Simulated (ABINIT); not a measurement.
# A GW chain in ABINIT: AlN (P6_3/mmc), part 3 of 3

Aim: the G0W0 gap of AlN (P6_3/mmc) on LDA, step by step.

ABINIT 10.8.3; LDA and many-body steps on it, plane waves. Known limits of the many-body steps: not at the basis limit; coarse k mesh.

So far. Step 3 (Bands along the symmetry lines): The gap is 3.298 eV, as in the run before at this level. Step 4 (Empty states on the mesh, 3×3×2 mesh, 38 bands): On this mesh the gap is 3.298 eV.

### 5. Screening, 3×3×2 mesh, 34 bands, screening to 106.1 eV

The RPA dielectric matrix is built and inverted for each q.

This step: RPA screening on LDA, plane waves, norm-conserving pseudopotentials.

run.abi

```
acell 3*1.0 Angstrom
rprim 
  3.312115741816 -0.000000000004 0.000000000000
  -1.656057870905 2.868376372688 0.000000000000
  0.000000000000 0.000000000000 4.187563000000
ntypat 2
znucl 13 7
natom 4
typat 1 1 2 2
xred 
  0.333333333333 0.666666666667 0.750000000000
  0.666666666667 0.333333333333 0.250000000000
  0.333333333333 0.666666666667 0.250000000000
  0.666666666667 0.333333333333 0.750000000000
pp_dirpath "pseudos"
pseudos "Al.upf, N.upf"
ecut 36
ngkpt 3 3 2
nshiftk 1
shiftk 0 0 0
kptopt 1
chksymbreak 0
istwfk *1
occopt 1
irdwfk 1
optdriver 3
nband 34
ecuteps 3.9
inclvkb 2
awtr 1
symchi 1
indata_prefix "in"
outdata_prefix "out"
tmpdata_prefix "tmp"
```

On the command line:

```sh
$ OMP_NUM_THREADS=1 mpirun -n 4 abinit run.abi > log
```

Numbers of over 12 decimals in the logs are rounded to 6 here.

What it wrote:

```text
.Version 10.8.3 of ABINIT. v10.8.2 released Aug 2026.

 Symmetries : space group P6_3/m m c (#194); Bravais hP (primitive hexag.)
[... echo of the input left out ...]
== DATASET  1 ==================================================================
-   mpi_nproc: 4, omp_nthreads: 1 (-1 if OMP is not activated)

--- !DatasetInfo
iteration_state: {dtset: 1, }
dimensions: {natom: 4, nkpt: 6, mband: 34, nsppol: 1, nspinor: 1, nspden: 1, mpw: 2794, }
cutoff_energies: {ecut:  36.0, pawecutdg:  -1.0, }
electrons: {nelect:   1.60000000E+01, charge:   0.00000000E+00, occopt:   1.00000000E+00, tsmear:   1.00000000E-02, }

 SCREENING: Calculation of the susceptibility and dielectric matrices

 Based on a program developped by R.W. Godby, V. Olevano, G. Onida, and L. Reining.
 Incorporated in ABINIT by V. Olevano, G.-M. Rignanese, and M. Torrent.
.Using double precision arithmetic ; gwpc =  8

[... cell and pseudopotentials left out ...]
--------------------------------------------------------------------------------

 ==== K-mesh for the wavefunctions ====
 Number of points in the irreducible wedge :     6
[... list of points left out ...]
 Together with 24 symmetry operations and time-reversal symmetry
 yields    18 points in the full Brillouin Zone.

 ==== Q-mesh for the screening function ====
 Number of points in the irreducible wedge :     6
[... list of points left out ...]
 Together with 24 symmetry operations and time-reversal symmetry
 yields    18 points in the full Brillouin Zone.

 setmesh: FFT mesh size selected  =    24x   24x   30
          total number of points  =        17280

 vcoul_init : cutoff-mode = AUXILIARY_FUNCTION
 q-points for optical limit:   1
     1)      0.000010    0.000020    0.000030

- screening: taking advantage of time-reversal symmetry
- Maximum band index for partially occupied states nbvw = 8
- Remaining bands to be divided among processors   nbcw = 26
- Number of bands treated by each node ~6

 Number of electrons calculated from density =   16.0000; Expected =   16.0000
 average of density, n =  0.059596
 r_s =    1.5882
 omega_plasma =   23.5486 [eV]

 calculating chi0 at frequencies [eV] :
  1    0.000000E+00    0.000000E+00
  2    0.000000E+00    2.354864E+01

--------------------------------------------------------------------------------
  q-point number  1        q = ( 0.000000, 0.000000, 0.000000) [r.l.u.]
--------------------------------------------------------------------------------
[... chi0 elements left out ...]
 For q-point:  0.000010 0.000020 0.000030
  dielectric constant =   4.8308
  dielectric constant without local fields =   5.2669

  Average fulfillment of the sum rule on Im[epsilon] for q-point    1 :     42.97  [%]
[... wings left out ...]
  q-point number  2        q = ( 0.333333, 0.000000, 0.000000) [r.l.u.]
--------------------------------------------------------------------------------
[... chi0 elements left out ...]
  Average fulfillment of the sum rule on Im[epsilon] for q-point    2 :     59.55  [%]

 [... 4 further q-points ...]
```

Wall time 3.7 s (4 MPI ranks of Arm Neoverse V1, shared host); peak memory 0.4 GiB; 14 s of CPU time.

Numbers from this step:

* ε∞ with local fields, on this mesh, along the program's q direction: 4.831
* the same without local fields: 5.267
* plasma frequency: 23.55 eV
* plane waves in the screening matrix: 97

Local fields lower ε∞ by 8 %. On a Γ-centred mesh this coarse the value itself is usually too large, while a short band sum pulls it down.

### 6. Self-energy, 3×3×2 mesh, 34 bands, screening to 106.1 eV

The self-energy is evaluated for the states that the input lists, and the levels follow from it, in one-shot runs by the linearised quasiparticle equation.

This step: G0W0 on LDA, plane waves, norm-conserving pseudopotentials.

Edit run.abi of step 5 so:

```diff
@@ -25,8 +25,15 @@
 irdwfk 1
-optdriver 3
+optdriver 4
 nband 34
+gwcalctyp 0
+ecutsigx 36
+symsigma 1
+nkptgw 1
+kptgw 
+  0.0000000000 0.0000000000 0.0000000000
+bdgw 
+  6 10
 ecuteps 3.9
-inclvkb 2
-awtr 1
-symchi 1
+irdscr 1
+ppmodel 1
 indata_prefix "in"
```

What it wrote:

```text
.Version 10.8.3 of ABINIT. v10.8.2 released Aug 2026.

 Symmetries : space group P6_3/m m c (#194); Bravais hP (primitive hexag.)
[... echo of the input left out ...]
== DATASET  1 ==================================================================
-   mpi_nproc: 4, omp_nthreads: 1 (-1 if OMP is not activated)

--- !DatasetInfo
iteration_state: {dtset: 1, }
dimensions: {natom: 4, nkpt: 6, mband: 34, nsppol: 1, nspinor: 1, nspden: 1, mpw: 2794, }
cutoff_energies: {ecut:  36.0, pawecutdg:  -1.0, }
electrons: {nelect:   1.60000000E+01, charge:   0.00000000E+00, occopt:   1.00000000E+00, tsmear:   1.00000000E-02, }

 SIGMA: Calculation of the GW corrections

 Based on a program developped by R.W. Godby, V. Olevano, G. Onida, and L. Reining.
 Incorporated in ABINIT by V. Olevano, G.-M. Rignanese, and M. Torrent.
.Using double precision arithmetic ; gwpc =  8

[... cell and pseudopotentials left out ...]
--------------------------------------------------------------------------------

 ==== K-mesh for the wavefunctions ====
 Number of points in the irreducible wedge :     6
[... list of points left out ...]
 Together with 24 symmetry operations and time-reversal symmetry
 yields    18 points in the full Brillouin Zone.

 ==== Q-mesh for screening function ====
 Number of points in the irreducible wedge :     6
[... list of points left out ...]
 Together with 24 symmetry operations and time-reversal symmetry
 yields    18 points in the full Brillouin Zone.

 vcoul_init : cutoff-mode = AUXILIARY_FUNCTION
 q-points for optical limit:   1
     1)      0.000010    0.000020    0.000030
 setmesh: FFT mesh size selected  =    36x   36x   48
          total number of points  =        62208

 Number of electrons calculated from density =   16.0000; Expected =   16.0000
 average of density, n =  0.059596
 r_s =    1.5882
 omega_plasma =   23.5486 [eV]

 === KS Band Gaps ===
  >>>> For spin  1
   Minimum direct gap =   3.2978 [eV], located at k-point      :   0.0000  0.0000  0.0000
   Fundamental gap    =   3.2978 [eV], Top of valence bands at :   0.0000  0.0000  0.0000
                                       Bottom of conduction at :   0.0000  0.0000  0.0000
 SIGMA fundamental parameters:
 PLASMON POLE MODEL  1
 number of plane-waves for SigmaX                 2763
 number of plane-waves for SigmaC and W             97
 number of plane-waves for wavefunctions          2763
 number of bands                                    34
 number of independent spin polarizations            1
 number of spinorial components                      1
 number of k-points in IBZ                           6
 number of q-points in IBZ                           6
 number of symmetry operations                      24
 number of k-points in BZ                           18
 number of q-points in BZ                           18
 number of frequencies for dSigma/dE                 9
 frequency step for dSigma/dE [eV]                0.25
 number of omega for Sigma on real axis              0
 max omega for Sigma on real axis  [eV]           0.00
 zcut for avoiding poles [eV]                     0.10

 EPSILON^-1 parameters (SCR file):
 dimension of the eps^-1 matrix on file             97
 dimension of the eps^-1 matrix used                97
 number of plane-waves for wavefunctions          2763
 number of bands                                    34
 number of q-points in IBZ                           6
 number of frequencies                               2
 number of real frequencies                          1
 number of imag frequencies                          1

 matrix elements of self-energy operator (all in [eV])

 Perturbative Calculation

--- !SelfEnergy_ee
iteration_state: {dtset: 1, }
kpoint     : [   0.000,    0.000,    0.000, ]
spin       : 1
KS_gap     :    3.298
QP_gap     :    4.401
Delta_QP_KS:    1.103
data: !SigmaeeData |
     Band     E0 <VxcDFT>   SigX SigC(E0)      Z dSigC/dE  Sig(E)    E-E0       E
        6   5.877 -16.550 -20.610   3.847   0.796  -0.256 -16.719  -0.170   5.707
        7   5.877 -16.550 -20.610   3.847   0.796  -0.256 -16.719  -0.170   5.707
        8   7.479 -17.371 -20.916   3.673   0.800  -0.250 -17.268   0.103   7.582
        9  10.777 -12.544  -7.617  -3.461   0.823  -0.216 -11.338   1.206  11.982
       10  11.740 -10.531  -5.315  -3.695   0.834  -0.199  -9.262   1.269  13.008

== END DATASET(S) ==============================================================
================================================================================

 -outvars: echo values of variables after computation  --------
           etotal      0.0000000000E+00
            nband          34
             nkpt           6
          spgroup         194
 [... the other variables as echoed above ...]

 Calculation completed.
```

The job ended after 2.5 s (4 MPI ranks; peak memory 0.11 GiB; 9.8 s of CPU time).

Numbers from this step:

| Property | Result |
| --- | --- |
| G0W0 gap on the points computed | 4.400 eV |
| starting gap on the mesh | 3.298 eV |
| k of the valence top | 0, 0, 0 |
| k of the conduction bottom | 0, 0, 0 |
| Z at the valence top | 0.8 |
| Z at the conduction bottom | 0.823 |
| least direct G0W0 gap on the computed points | 4.400 eV |

The gap on the mesh goes from 3.30 eV to 4.40 eV, a correction of +1.10 eV.

Limits: finite bands, cutoff and mesh; coarse k mesh. v1 is the top filled band, c1 the lowest empty one. Levels before and after the correction, in eV, zero at the valence-band top of each column:

|  | conduction bottom | valence top |
| --- | --- | --- |
| Kohn-Sham | 3.30 | 0.00 |
| G0W0 | 4.40 | 0.00 |

|  | level | energy (eV) |
| --- | --- | --- |
| Kohn-Sham | Γ v3-v2 | -1.602 |
| Kohn-Sham | Γ v1 | 0.000 |
| Kohn-Sham | Γ c1 | 3.298 |
| Kohn-Sham | Γ c2 | 4.261 |
| G0W0 | Γ v3-v2 | -1.875 |
| G0W0 | Γ v1 | 0.000 |
| G0W0 | Γ c1 | 4.400 |
| G0W0 | Γ c2 | 5.426 |

### 7. Where the time went

Times are wall times on 4 MPI ranks of Arm Neoverse V1, shared host, good to a factor of about two.

| step | time | share | memory (GiB) |
| --- | --- | --- | --- |
| ground state | 11 s | 27 % | 0.3 |
| bands along the symmetry lines | 17 s | 42 % | 0.3 |
| empty states on the mesh | 6.3 s | 16 % | 0.25 |
| screening | 3.7 s | 9 % | 0.4 |
| self-energy | 2.5 s | 6 % | 0.11 |

### 8. Summary of results

```json
{
 "LDA gap": "3.30 eV, direct",
 "G0W0 gap on the mesh": "4.40 eV",
 "GW settings": "3×3×2 mesh, 34 bands, screening to 106.1 eV, Godby-Needs plasmon pole",
 "known limits": "not at the basis limit; coarse k mesh"
}
```

G0W0 moves the gap on the mesh from 3.30 eV to 4.40 eV (+1.10 eV), with Z of 0.80 and 0.82 at the edges. Local fields lower the RPA ε∞ on this mesh from 5.27 to 4.83; a Γ-centred mesh this coarse tends to raise both, most where the direct gap is narrow, while a short band sum lowers them. Only 1 of the mesh's irreducible points was corrected, so a valley elsewhere could overtake. The dearest step here is «bands along the symmetry lines». Bands and cutoff are finite, so the gap is not at the basis limit. The miss can reach some tenths of an eV and take either sign; the mesh is an error of its own. In the G0W0 run levels were corrected at 1 k point alone, so a gap called «on the mesh» is the least over those, and an edge elsewhere would be missed. The 3×3×2 mesh is coarse for this cell, which bears on the long-range parts of exchange and screening.

[Paths, hosts, dates, memory and timing lines, banners, echoed tables and standing remarks are left out of the program output.]

[Logs are printed without paths, hosts, clocks, repeated set-up lines and the standing remarks that a program may print on its own settings, such as how far it seeks lower states.]

[Runs of the session that timed out or met a known fault of the program may be left out.]

[Hosts, paths, dates, database ids (printed as entryN), source tags and the programs' standing remarks are cut or masked in the printed files.]

[G0W0 gaps are taken among the corrected bands and points alone; a level outside them can change the order at an edge.]

[Where the unnamed code stands beside ABINIT at settings called matched, ABINIT's density can come from a denser mesh and the files from another edition; pairs whose starting gaps differed by over 0.03 eV were left out, so agreement reads better than it is.]
